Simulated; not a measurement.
# Charge state +1 of Tl_Al in AlN (F-43m)

One charge state (+1) of a substitutional impurity in AlN (F-43m), run in a cell of 54 host atoms with 1 Al taken out and 1 Tl put in.

Main program and level: unnamed code; plane-wave PAW DFT, r2SCAN; relaxation and single points of a defect supercell at fixed charge in a uniform background.

### 1. Starting point

The cell holds 54 atoms: 26 Al, 27 N and 1 Tl. Its edges and angles: a = 9.269 Å, b = 9.269 Å, c = 9.269 Å, α = 60.0°, β = 60.0°, γ = 60.0°. It derives from AlN (space group F-43m). Nearest the centre at fractional (0.333, 0.667, 0.667): Tl35 at 0.00 Å, N34 at 1.89 Å, N30 at 1.89 Å, N18 at 1.89 Å, N36 at 1.89 Å, Al23 at 3.09 Å, Al31 at 3.09 Å, Al5 at 3.09 Å. The cell carries charge +1.

As a file:

```xyz
54
Lattice="0.0000 6.5542 6.5542 6.5542 0.0000 6.5542 6.5542 6.5542 0.0000" Properties=species:S:1:pos:R:3 pbc="T T T"
Al    0.0000    0.0000    0.0000
N     1.0924    1.0924    1.0924
Al    2.1847    2.1847    0.0000
N     3.2771    3.2771    1.0924
Al    4.3695    4.3695    0.0000
N     5.4618    5.4618    1.0924
Al    2.1847    0.0000    2.1847
N     3.2771    1.0924    3.2771
Al    4.3695    2.1847    2.1847
N     5.4618    3.2771    3.2771
Al    6.5542    4.3695    2.1847
N     7.6466    5.4618    3.2771
Al    4.3695    0.0000    4.3695
N     5.4618    1.0924    5.4618
Al    6.5542    2.1847    4.3695
N     7.6466    3.2771    5.4618
Al    8.7389    4.3695    4.3695
N     9.8313    5.4618    5.4618
Al    0.0000    2.1847    2.1847
N     1.0924    3.2771    3.2771
Al    2.1847    4.3695    2.1847
N     3.2771    5.4618    3.2771
Al    4.3695    6.5542    2.1847
N     5.4618    7.6466    3.2771
Al    2.1847    2.1847    4.3695
N     3.2771    3.2771    5.4618
Al    4.3695    4.3695    4.3695
N     5.4618    5.4618    5.4618
Al    6.5542    6.5542    4.3695
N     7.6466    7.6466    5.4618
Al    4.3695    2.1847    6.5542
N     5.4618    3.2771    7.6466
Al    6.5542    4.3695    6.5542
N     7.6466    5.4618    7.6466
Tl    8.7389    6.5542    6.5542
N     9.8313    7.6466    7.6466
Al    0.0000    4.3695    4.3695
N     1.0924    5.4618    5.4618
Al    2.1847    6.5542    4.3695
N     3.2771    7.6466    5.4618
Al    4.3695    8.7389    4.3695
N     5.4618    9.8313    5.4618
Al    2.1847    4.3695    6.5542
N     3.2771    5.4618    7.6466
Al    4.3695    6.5542    6.5542
N     5.4618    7.6466    7.6466
Al    6.5542    8.7389    6.5542
N     7.6466    9.8313    7.6466
Al    4.3695    4.3695    8.7389
N     5.4618    5.4618    9.8313
Al    6.5542    6.5542    8.7389
N     7.6466    7.6466    9.8313
Al    8.7389    8.7389    8.7389
N     9.8313    9.8313    9.8313
```

Screening for the image-charge correction: ε∞ = 4.64, ε0 = 8.51, computed on the host (DFPT, PBEsol, on the r2SCAN cell), and a cell off the functional's own equilibrium shifts the ionic part.

The cell's shortest repeat is 9.3 Å.

The run is spin-polarised, with the moment locked to 1 μB.

### 2. Relaxation, r2SCAN

Random displacements of about 0.05 Å break the site symmetry at the start, so that the relaxation can reach a distorted minimum if there is one. Forces are taken at one point at (¼, ¼, ¼). The cell holds 1 electron fewer than the neutral one, with a uniform background that keeps it neutral on the whole. The electron count is odd, so at least one spin is unpaired; this run locks the moment at 1 μB.

qp1_M1.relax/input.yaml reads:

```yaml
crystal:
  lattice:
    - [0.0, 6.55418986, 6.55418986]
    - [6.55418986, 0.0, 6.55418986]
    - [6.55418986, 6.55418986, 0.0]
  atoms:
    - { symbol: Al, position: [0.0, 0.0, 0.0] }
    - { symbol: "N", position: [0.08333333, 0.08333333, 0.08333333] }
    - { symbol: Al, position: [0.0, 0.0, 0.33333333] }
    - { symbol: "N", position: [0.08333333, 0.08333333, 0.41666667] }
    - { symbol: Al, position: [0.0, 0.0, 0.66666667] }
    - { symbol: "N", position: [0.08333333, 0.08333333, 0.75] }
    - { symbol: Al, position: [0.0, 0.33333333, 0.0] }
    - { symbol: "N", position: [0.08333333, 0.41666667, 0.08333333] }
    - { symbol: Al, position: [0.0, 0.33333333, 0.33333333] }
    - { symbol: "N", position: [0.08333333, 0.41666667, 0.41666667] }
    - { symbol: Al, position: [0.0, 0.33333333, 0.66666667] }
    - { symbol: "N", position: [0.08333333, 0.41666667, 0.75] }
    - { symbol: Al, position: [0.0, 0.66666667, 0.0] }
    - { symbol: "N", position: [0.08333333, 0.75, 0.08333333] }
    - { symbol: Al, position: [0.0, 0.66666667, 0.33333333] }
    - { symbol: "N", position: [0.08333333, 0.75, 0.41666667] }
    - { symbol: Al, position: [0.0, 0.66666667, 0.66666667] }
    - { symbol: "N", position: [0.08333333, 0.75, 0.75] }
    - { symbol: Al, position: [0.33333333, 0.0, 0.0] }
    - { symbol: "N", position: [0.41666667, 0.08333333, 0.08333333] }
    - { symbol: Al, position: [0.33333333, 0.0, 0.33333333] }
    - { symbol: "N", position: [0.41666667, 0.08333333, 0.41666667] }
    - { symbol: Al, position: [0.33333333, 0.0, 0.66666667] }
    - { symbol: "N", position: [0.41666667, 0.08333333, 0.75] }
    - { symbol: Al, position: [0.33333333, 0.33333333, 0.0] }
    - { symbol: "N", position: [0.41666667, 0.41666667, 0.08333333] }
    - { symbol: Al, position: [0.33333333, 0.33333333, 0.33333333] }
    - { symbol: "N", position: [0.41666667, 0.41666667, 0.41666667] }
    - { symbol: Al, position: [0.33333333, 0.33333333, 0.66666667] }
    - { symbol: "N", position: [0.41666667, 0.41666667, 0.75] }
    - { symbol: Al, position: [0.33333333, 0.66666667, 0.0] }
    - { symbol: "N", position: [0.41666667, 0.75, 0.08333333] }
    - { symbol: Al, position: [0.33333333, 0.66666667, 0.33333333] }
    - { symbol: "N", position: [0.41666667, 0.75, 0.41666667] }
    - { symbol: Tl, position: [0.33333333, 0.66666667, 0.66666667] }
    - { symbol: "N", position: [0.41666667, 0.75, 0.75] }
    - { symbol: Al, position: [0.66666667, 0.0, 0.0] }
    - { symbol: "N", position: [0.75, 0.08333333, 0.08333333] }
    - { symbol: Al, position: [0.66666667, 0.0, 0.33333333] }
    - { symbol: "N", position: [0.75, 0.08333333, 0.41666667] }
    - { symbol: Al, position: [0.66666667, 0.0, 0.66666667] }
    - { symbol: "N", position: [0.75, 0.08333333, 0.75] }
    - { symbol: Al, position: [0.66666667, 0.33333333, 0.0] }
    - { symbol: "N", position: [0.75, 0.41666667, 0.08333333] }
    - { symbol: Al, position: [0.66666667, 0.33333333, 0.33333333] }
    - { symbol: "N", position: [0.75, 0.41666667, 0.41666667] }
    - { symbol: Al, position: [0.66666667, 0.33333333, 0.66666667] }
    - { symbol: "N", position: [0.75, 0.41666667, 0.75] }
    - { symbol: Al, position: [0.66666667, 0.66666667, 0.0] }
    - { symbol: "N", position: [0.75, 0.75, 0.08333333] }
    - { symbol: Al, position: [0.66666667, 0.66666667, 0.33333333] }
    - { symbol: "N", position: [0.75, 0.75, 0.41666667] }
    - { symbol: Al, position: [0.66666667, 0.66666667, 0.66666667] }
    - { symbol: "N", position: [0.75, 0.75, 0.75] }
  host:
    repeats: [3, 3, 3]
    atoms:
      - { symbol: Al, position: [0.0, 0.0, 0.0] }
      - { symbol: "N", position: [0.25, 0.25, 0.25] }
total_charge: 1
basis:
  ecutwfc: 500
  xc_grid: 2
hamiltonian:
  xc: r2scan
  pseudopotentials: { kind: paw, paw: { folder: soft_1 } }
kpoints:
  mp_grid: { grid: [1, 1, 1], shift: [0.25, 0.25, 0.25] }
magnetization:
  spin_polarized: true
  initial_magnetization: 1
  spin_locking: { lock_magnetization: hard }
scf:
  occupations: { method: fixed }
  max_iter: 80
output:
  forces: true
  charged_corrections:
    epsilon: 4.64
    static_epsilon: 8.51
    defect_position: [0.333333, 0.666667, 0.666667]
relax:
  f_tol: 0.02
  max_steps: 80
  random_displacement: { amplitude: 0.05, seed: 3812 }
checkpoint:
  write: "../qp1_M1.relax.run"
  compress: false
  write_wavefunctions: true
  write_every: 100000
```

On the command line:

```console
$ dft run input.yaml --threads 4 --pin off --max-ram 7536MiB --backend cpu --events-out ev --progress --plain --runs-dir out
```

Numbers of over 12 decimals in the logs are rounded to 6 here.

The log of the run:

```text
[... repeated set-up lines and file paths are left out, and long positions are rounded to six places ...]
Warning: This run holds its total moment fixed (magnetization.spin_locking.lock_magnetization: hard) and mixes its density by anderson or broyden (scf.mixing.algorithm, typed or taken by auto). [...]
Engine: dft, x86_64-unknown-linux-gnu
Pseudopotentials: kind: paw
Pseudopotential: Al, paw, valence charge 3, recommended cutoff 500 eV (meta_gga), soft_1/Al.paw
Pseudopotential: N, paw, valence charge 5, recommended cutoff 500 eV (meta_gga), soft_1/N.paw
Pseudopotential: Tl, paw, valence charge 13, recommended cutoff 500 eV (meta_gga), soft_1/Tl.paw
Functional definition: r2SCAN
  parameter k0 = 0.174
  parameter k1 = 0.065
  parameter a1 = 4.9479
  exchange = r2scan_x(k0 = k0, k1 = k1, a1 = a1)
  correlation = r2scan_c
Crystal: 54 atoms, lattice volume = 563.102 Å³
Basis set: ecut = 500 eV, 14331 PW (Γ), exchange–correlation on 144×144×144 points (8 copies of the dense FFT grid, shifted against one another)
Bands: 167, of which v1, the nominal top of the filled ones, is band 113 counted from 1 (112 counted from 0)
Symmetry: 1 space group operations
k-points: 1
Non-local potential: Al, projectors of the file, l = 0: 2, l = 1: 2, l = 2: 1
Non-local potential: N, projectors of the file, l = 0: 2, l = 1: 2, l = 2: 1
Non-local potential: Tl, projectors of the file, l = 0: 2, l = 1: 2, l = 2: 2, l = 3: 1
PAW form: soft (Blöchl's): semilocal exchange-correlation on the pseudo side does not see the compensation charge
PAW frozen core: Al, regenerated for the run's functional (the file was generated under x = pbe(κ = 0.804, μ = 0.219515), c = pbe(β = 0.066725))
PAW frozen core: N, regenerated for the run's functional (the file was generated under x = pbe(κ = 0.804, μ = 0.219515), c = pbe(β = 0.066725))
PAW frozen core: Tl, regenerated for the run's functional (the file was generated under x = pbe(κ = 0.804, μ = 0.219515), c = pbe(β = 0.066725))
PAW one-centre angular grid: Al, 302 points (default); XC on 160 Gauss nodes
PAW one-centre angular grid: N, 302 points (default); XC on 160 Gauss nodes
PAW one-centre angular grid: Tl, 590 points (default); XC on 160 Gauss nodes
Initial density: superposition of atomic densities (chi_scale 0.1, normalization cell, long waves kept (reshape's long-wave potential 0.26 eV rms))
Starting moments: Σ|m| = 1 μB on 54 of 54 sites
Initial wavefunctions: pseudopotential atomic-orbital guess
Functional: x = r2scan, c = r2scan; τ floored in thin density (d = 2e-4 eV/Å³)
SCF iter   1: F=—  HF=-36011.861762 eV  |F-HF|=—  |Δ(HF+E_count)|=         —  Δρ=7.01e-2 (↑7.01e-2 ↓6.88e-2)  dr2=1.36e2  dr2_τ=3.80e0  dr2_m=7.51e-2  M=1.000 μB ∫|m|=1.006 μB  β_m=1.20  ethr=3.10e-3  ⟨swp⟩=5.0  Hψ=1158  notcnv=0  defer=100
preconditioner: auto → Resta (q_TF=auto, 2.341 Å⁻¹)  ε∞=3.3  [insulator: Δε(μ)=0.095 eV  Ē_g=15.492 eV  n_scr=112 (ndim 8)  ℏωp=23.5 eV  f_vac=0.000  ε∞_Penn≈3.3]
spin=Collinear: Resta preconditioning applied to the charge; magnetization (m = ρ↑ − ρ↓) channel mixes plain (no charge-response kernel on spin).
SCF iter   2: F=—  HF=-35984.645694 eV  |F-HF|=—  |Δ(HF+E_count)|=    2.72e1  Δρ=3.61e-2 (↑3.61e-2 ↓3.58e-2)  dr2=3.69e1  dr2_τ=2.95e-1  dr2_m=2.43e-2  M=1.000 μB ∫|m|=1.167 μB  β_m=1.20  ethr=3.10e-3  ⟨swp⟩=3.0  Hψ=590  notcnv=0  defer=103  κ⁻¹=1.0e0(r=1)
SCF iter   3: F=—  HF=-35980.334993 eV  |F-HF|=—  |Δ(HF+E_count)|=    4.31e0  Δρ=1.94e-2 (↑1.78e-2 ↓1.94e-2)  dr2=5.06e0  dr2_τ=5.35e-2  dr2_m=6.33e-2  M=1.000 μB ∫|m|=1.251 μB  β_m=1.20  ethr=3.10e-3  ⟨swp⟩=3.0  Hψ=476  notcnv=0  defer=101  κ⁻¹=6.6e-2(r=2)
SCF iter   4: F=—  HF=-35980.716490 eV  |F-HF|=—  |Δ(HF+E_count)|=   3.81e-1  Δρ=1.29e-2 (↑1.29e-2 ↓1.29e-2)  dr2=2.03e0  dr2_τ=2.81e-2  dr2_m=1.23e-2  M=1.000 μB ∫|m|=1.168 μB  β_m=1.20  ethr=2.25e-3  ⟨swp⟩=2.0  Hψ=355  notcnv=0  defer=104  κ⁻¹=1.3e-2(r=3)
SCF iter   5: F=—  HF=-35980.928383 eV  |F-HF|=—  |Δ(HF+E_count)|=   2.12e-1  Δρ=6.46e-3 (↑5.26e-3 ↓6.46e-3)  dr2=4.33e-1  dr2_τ=6.92e-3  dr2_m=1.75e-2  M=1.000 μB ∫|m|=1.190 μB  β_m=1.20  ethr=9.04e-4  ⟨swp⟩=3.0  Hψ=463  notcnv=0  defer=104  κ⁻¹=2.3e-3(r=4)
SCF iter   6: F=—  HF=-35980.970109 eV  |F-HF|=—  |Δ(HF+E_count)|=   4.17e-2  Δρ=4.29e-3 (↑2.96e-3 ↓4.29e-3)  dr2=1.80e-1  dr2_τ=1.73e-3  dr2_m=6.67e-3  M=1.000 μB ∫|m|=1.163 μB  β_m=1.20  ethr=1.93e-4  ⟨swp⟩=2.0  Hψ=580  notcnv=0  defer=104  κ⁻¹=1.0e-3(r=5)
SCF iter   7: F=—  HF=-35980.979473 eV  |F-HF|=—  |Δ(HF+E_count)|=   9.36e-3  Δρ=2.08e-3 (↑2.08e-3 ↓2.07e-3)  dr2=5.01e-2  dr2_τ=4.34e-4  dr2_m=7.05e-4  M=1.000 μB ∫|m|=1.163 μB  β_m=1.20  ethr=7.98e-5  ⟨swp⟩=3.0  Hψ=467  notcnv=0  defer=105  κ⁻¹=3.6e-4(r=6)
SCF iter   8: F=—  HF=-35980.992336 eV  |F-HF|=—  |Δ(HF+E_count)|=   1.29e-2  Δρ=1.03e-3 (↑9.83e-4 ↓1.03e-3)  dr2=1.10e-2  dr2_τ=1.23e-4  dr2_m=3.57e-4  M=1.000 μB ∫|m|=1.154 μB  β_m=1.20  ethr=2.23e-5  ⟨swp⟩=3.0  Hψ=464  notcnv=0  defer=105  κ⁻¹=9.9e-5(r=7)
SCF iter   9: F=—  HF=-35980.995310 eV  |F-HF|=—  |Δ(HF+E_count)|=   2.97e-3  Δρ=4.17e-4 (↑4.15e-4 ↓4.17e-4)  dr2=2.43e-3  dr2_τ=3.33e-5  dr2_m=1.47e-4  M=1.000 μB ∫|m|=1.157 μB  β_m=1.20  ethr=4.89e-6  ⟨swp⟩=2.0  Hψ=463  notcnv=0  defer=105  κ⁻¹=4.1e-5(r=8)
[...]
relax step   7: F+E_penalty+E_count = -35986.76387782 eV  Δ(F+E_penalty+E_count) = -2.116e-4 eV  max|allowed force component| = 5.286e-3 eV/Å  Δτ_max = 0.0039 Å  (9 SCF iters, accepted)
NSCF: frozen V_eff on 1 k-points
the band table was solved once a step of the walk had ended and its energy, with any forces and stress, was formed, with the checks that follow a solve (1939 applications of the Hamiltonian). They found nothing against the state; [...]
iter 1 solved again at ethr=2.91e-12 eV; its pass at ethr=3.10e-3 eV (dr2=6.54e-9 eV) is discarded
SCF iter   1: F=—  HF=-35986.763878 eV  |F-HF|=—  |Δ(HF+E_count)|=         —  Δρ=7.89e-7 (↑7.11e-7 ↓7.89e-7)  dr2=6.52e-9  dr2_τ=1.09e-10  dr2_m=3.45e-10  M=1.000 μB ∫|m|=1.201 μB  β_m=1.20  ethr=2.91e-12  ⟨swp⟩=1.0  Hψ=934  notcnv=0
SCF iter   2: F=-35986.763878 eV  HF=-35986.763878 eV  |F-HF|=2.04e-9  |Δ(HF+E_count)|=   2.49e-9  Δρ=5.24e-7 (↑4.78e-7 ↓5.24e-7)  dr2=3.11e-9  dr2_τ=3.72e-11  dr2_m=4.87e-11  M=1.000 μB ∫|m|=1.201 μB  ethr=2.90e-12  ⟨swp⟩=2.0  Hψ=567  notcnv=0
SCF 8 converged in 2 iterations: F = -35986.763878 eV  dr2 = 3.11e-9
NSCF: frozen V_eff on 1 k-points
the band table was solved once a step of the walk had ended and its energy, with any forces and stress, was formed, with the checks that follow a solve (1284 applications of the Hamiltonian). They found nothing against the state; [...]
SCF converged after 2 iterations
Stability not checked: this state was not tested for a lower state beside it, because the mixer in use, unlike msr1, does not test its closes by its own steps (another_mixer; see scf.mixing.algorithm and scf.lower_state_search)
Magnetization: 1.0000 μB (113.0000 up, 112.0000 down)
Absolute magnetization: 1.2085 μB (∫|ρ↑−ρ↓|, with the PAW one-centre terms)
Spin contamination: 0.0086 ħ² per cell (⟨S²⟩ above its minimum at these occupations)
Per-site moments (μB) at R_I (Å): [(-1.9979375358046524e-5, 0.779655), (-0.000100378, 0.777346), (-3.834546587929555e-5, 0.778734), [... 51 left out ...]
Free energy (F): -35986.763878 eV
Harris-Foulkes:  -35986.763878 eV  (|F-HF|=2.04e-9)
Internal energy: -35986.763878 eV  (E = F + TS)
E sigma→0 (E₀):  -35986.763878 eV
Fermi energy:    7.321195 (↑ 7.209266, ↓ 7.321195) eV
--- Per-component energies (eV) ---
  E_band       = 351.725041
  E_kinetic    = 4506.369416
  E_local      = -6690.228093  (includes V_loc(G=0)·N_el)
  E_nonlocal   = 1486.798667
  E_hartree    = 2529.636444
  E_xc         = -2726.546607
  E_vxc        = -3268.270380  (∫ρ·V_xc dr)
  E_paw        = -26080.086630  (= ΣΔE_a)
  E_vpaw       = -918.772272  (= ΣTr[D̂ρ^β])
  E_aug_tail   = -0.000229  (compensation charges beyond the density's cutoff)
  E_vtau       = 176.554917  (kinetic-family band-sum trace: ∫τ·v_τ [+ j·A + Jᵃ·Aᵃ] dr)
  E_ewald      = -9011.385339
  E_core_change = -1.321507  (= ΣΔE_core)
  E_smearing   = -0.000000  (= −TS)
  E_closure    = 0.000000  (closes the sum)
  E_deformation_potential = 17.568755  (in the stress; not in F)
  Σ components = -35986.763878   (vs F -35986.763878, Δ=0.00e0)
--- Forces (eV/Å), atoms counted from 1 ---
  atom   1  Al     0.00005629     0.00097104     0.00151664
  atom   2  N      0.00062342    -0.00077490    -0.00058105
  [... 2 atoms left out ...]
  atom   5  Al     0.00158152    -0.00049236     0.00437670
  [... 7 atoms left out ...]
  atom  13  Al     0.00122119     0.00282560    -0.00251302
  [... 4 atoms left out ...]
  atom  18  N     -0.00289501     0.00029700     0.00137507
  [... 4 atoms left out ...]
  atom  23  Al     0.00182595     0.00147591     0.00160077
  [... 6 atoms left out ...]
  atom  30  N      0.00131647    -0.00011873     0.00230975
  atom  31  Al     0.00269329     0.00358104    -0.00008805
  [... 2 atoms left out ...]
  atom  34  N      0.00114521     0.00324532     0.00221012
  atom  35  Tl    -0.00197225    -0.00241943    -0.00482600
  atom  36  N     -0.00307567    -0.00001283     0.00395075
  [... 16 atoms left out ...]
  atom  53  Al     0.00040871    -0.00048897    -0.00111511
  [... 1 atom left out ...]
  max |Σ_I F_I| component: 2.43e-2 eV/Å
--- Charged-cell corrections in eV (Makov–Payne, q = +1.000 e, ε = 8.510) ---
  F (periodic)     = -35986.763878  (uncorrected; the corrections below are reported, never added to it)
  E_corr1          = +0.295917  (monopole, q²α_M/2εL)
  F Makov-Payne    = -35986.467961  (F + E_corr1; no measured alignment; for a localised charge, not one spread in a band: unchecked)
  no potential alignment in this run, which stands beside a crystal: run the host's input off dft write-host-input, and read the two finished runs by dft place-levels (neither reads a slab, a wire or a sheet, whose cell leaves a vacuum)
--- Band table (eV) ---
  k-point 0 ↑: bands = ["-8.7143", "-8.0595", "-7.8661", "-7.7041", [... 159 left out ...] "18.5677", "18.6124", "19.0358", "19.1824"]
  k-point 0 ↓: bands = ["-8.6063", "-7.8906", "-7.5860", "-7.5651", [... 159 left out ...] "18.6156", "18.6304", "19.0447", "19.1978"]
--- Relaxed structure (7 steps of the walk, 7 accepted, 0 SCFs on fresh bases) ---
  F+E_penalty+E_count = -35986.76387782 eV   max|allowed force component| = 5.286e-3 eV/Å
  atoms:
    - { symbol: Al, position: [-0.001533, 0.001309, -0.000190] }
    - { symbol: N, position: [0.082296, 0.084267, 0.083543] }
    [... 2 atoms left out ...]
    - { symbol: Al, position: [-0.006732, 0.006938, 0.666510] }
    [... 7 atoms left out ...]
    - { symbol: Al, position: [-0.004332, 0.666282, 0.005411] }
    [... 4 atoms left out ...]
    - { symbol: N, position: [0.050400, 0.762060, 0.758277] }
    [... 4 atoms left out ...]
    - { symbol: Al, position: [0.331305, 0.006971, 0.666707] }
    [... 6 atoms left out ...]
    - { symbol: N, position: [0.426552, 0.385881, 0.758274] }
    - { symbol: Al, position: [0.331822, 0.667340, 0.005283] }
    [... 2 atoms left out ...]
    - { symbol: N, position: [0.427548, 0.763064, 0.378169] }
    - { symbol: Tl, position: [0.331875, 0.667380, 0.671579] }
    - { symbol: N, position: [0.427486, 0.763015, 0.760513] }
    [... 16 atoms left out ...]
    - { symbol: Al, position: [0.671466, 0.666806, 0.666715] }
    [... 1 atom left out ...]
```

Run time: 3.2 min. Hardware: 4 threads of Intel Xeon Platinum 8259CL at 2.50GHz (Skylake/Cascade Lake), shared host; peak memory 1.9 GiB.

Relaxation path:

```
step  energy less that of the first step (eV)  largest force component (eV/Å)
   1                                   0.0000                          6.7477
   2                                  -4.8865                          1.6306
   3                                  -5.5697                          1.5049
   4                                  -5.7321                          0.5709
   5                                  -5.7658                          0.0918
   6                                  -5.7679                          0.0241
   7                                  -5.7681                          0.0053
```

The atoms that moved most (Å, from the sites as typed, ahead of the random displacement, the mean shift of all atoms taken out):

```
atom      dx      dy      dz  length
 N34  -0.172  -0.172   0.159   0.290
 N36   0.149   0.149   0.158   0.263
 N30  -0.153   0.128  -0.135   0.241
 N18   0.128  -0.153  -0.135   0.241
Al33  -0.051  -0.051  -0.034   0.080
Al51  -0.044   0.039   0.038   0.070
Al21   0.039  -0.044   0.038   0.070
Al29  -0.038  -0.014  -0.041   0.058
```

The largest force component ends at 0.0053 eV/Å, within the tolerance of 0.02 eV/Å. The energy fell by 5.77 eV, counted from the randomly displaced start.

Neighbours of Tl35 at the end:

```
atom  distance (Å)
 N36         2.121
 N18         2.131
 N30         2.131
 N34         2.221
Al31         3.093
Al13         3.105
Al25         3.106
Al23         3.123
Al53         3.123
Al47         3.143
 Al5         3.143
Al17         3.166
Al29         3.166
Al21         3.172
Al51         3.172
```

[end of part 1 of 2]

[Logs are printed without paths, hosts, clocks, repeated set-up lines and the standing remarks that a program may print on its own settings, such as how far it seeks lower states.]

[Hosts, paths, dates, database ids (printed as entryN), source tags and the programs' standing remarks are cut or masked in the printed files.]

[A defect's name tells the site on which it was built; relaxed atoms can leave that site.]

[For some hosts the program warned that the k-mesh of the response run may be too coarse for force constants and the static dielectric constant; such warnings are not shown here.]
